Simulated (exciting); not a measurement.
CaSnO3, space group R-3, O K edge of atom 5, with 1 Sn at 2.01 Å, 1 Sn at 2.06 Å, 1 Ca at 2.29 Å and 1 Ca at 2.57 Å (4-fold, site symmetry 1); the tensor is averaged over the atoms equivalent by symmetry. Method: exciting, all-electron LAPW+lo, LDA, exchange and screened direct term (singlet BSE), 2×2×2 shifted k points, 54 conduction bands, |G+q| up to 3 bohr⁻¹, full RPA screening with nempty = 89, Lorentzian half width 0.45 eV.

```xyz
10
Lattice="2.7435 1.5840 5.0955 -2.7435 1.5840 5.0955 0.0000 -3.1679 5.0955" Properties=species:S:1:pos:R:3 pbc="T T T"
Sn    0.0000    0.0000   12.9125
Sn    0.0000    0.0000    2.3740
Ca    0.0000    0.0000    9.6764
Ca    0.0000    0.0000    5.6101
O    -2.0851   -0.0855    6.5579
O     0.9685    1.8485    6.5579
O     1.1166   -1.7630    6.5579
O     2.0851    0.0855    8.7286
O    -0.9685   -1.8485    8.7286
O    -1.1166    1.7630    8.7286
```

Energy from the Kohn–Sham onset, core level to the lowest empty state found on the meshes used; scaled to the maximum of the polarisation mean:

```
E (eV)  curve 1  curve 2
  -4.5     0.02     0.02
  -4.0     0.02     0.03
  -3.5     0.03     0.03
  -3.0     0.03     0.04
  -2.5     0.04     0.05
  -2.0     0.06     0.07
  -1.5     0.09     0.12
  -1.0     0.16     0.21
  -0.5     0.32     0.44
   0.0     0.39     0.74
   0.5     0.47     0.89
   1.0     0.73     0.92
   1.5     1.00     0.99
   2.0     0.94     0.86
   2.5     0.80     0.80
   3.0     0.64     0.76
   3.5     0.57     0.70
   4.0     0.59     0.60
   4.5     0.56     0.55
   5.0     0.55     0.57
   5.5     0.56     0.54
   6.0     0.64     0.54
   6.5     0.70     0.56
   7.0     0.66     0.55
   7.5     0.60     0.46
   8.0     0.48     0.38
   8.5     0.35     0.31
   9.0     0.26     0.26
   9.5     0.23     0.23
  10.0     0.22     0.22
  10.5     0.21     0.18
  11.0     0.20     0.15
  11.5     0.17     0.14
  12.0     0.16     0.16
  12.5     0.16     0.19
  13.0     0.15     0.18
  13.5     0.13     0.19
  14.0     0.12     0.18
  14.5     0.13     0.16
  15.0     0.15     0.15
  15.5     0.18     0.15
  16.0     0.24     0.14
  16.5     0.27     0.14
  17.0     0.27     0.13
  17.5     0.26     0.15
  18.0     0.25     0.15
  18.5     0.27     0.15
  19.0     0.28     0.16
  19.5     0.20     0.16
  20.0     0.21     0.15
  20.5     0.22     0.17
```

The curves are the diagonal elements of Im ε for ε ∥ c and ⊥ c. Which is which?

Curve 1: ε ∥ c, maxima 1.6 eV (1.01), 4.1 eV (0.59) and 6.4 eV (0.71); 3 lower ones aren't listed. Curve 2: ε ⊥ c, maxima 0.3 eV (0.92), 1.3 eV (1.01) and 5.0 eV (0.57); 3 lower ones aren't listed. A K edge probes the empty p states along ε, which follow the bonds' lengths and directions.

Measured cost of this study's runs, whether or not they are used above (exciting, LDA, LAPW, CaSnO3, 10 atoms), all on 2 MPI ranks of Arm Neoverse V1, shared host:

| run | k-mesh | empty bands | runs | wall time |
| --- | --- | --- | --- | --- |
| SCF | 3×3×3 | – | 2 | 3.8 to 4 min each |
| core-level BSE | 2×2×2 | 54 | 1 | 11 min |

Each time is that of one step. Some steps read the files of earlier runs, which need not all be listed here.

[Banner, clock and machine lines of the logs are left out without a mark of their own.]

[Logs are printed without paths, hosts, clocks, repeated set-up lines and the standing remarks that a program may print on its own settings, such as how far it seeks lower states.]

[Hosts, paths, dates, database ids (printed as entryN), source tags and the programs' standing remarks are cut or masked in the printed files.]
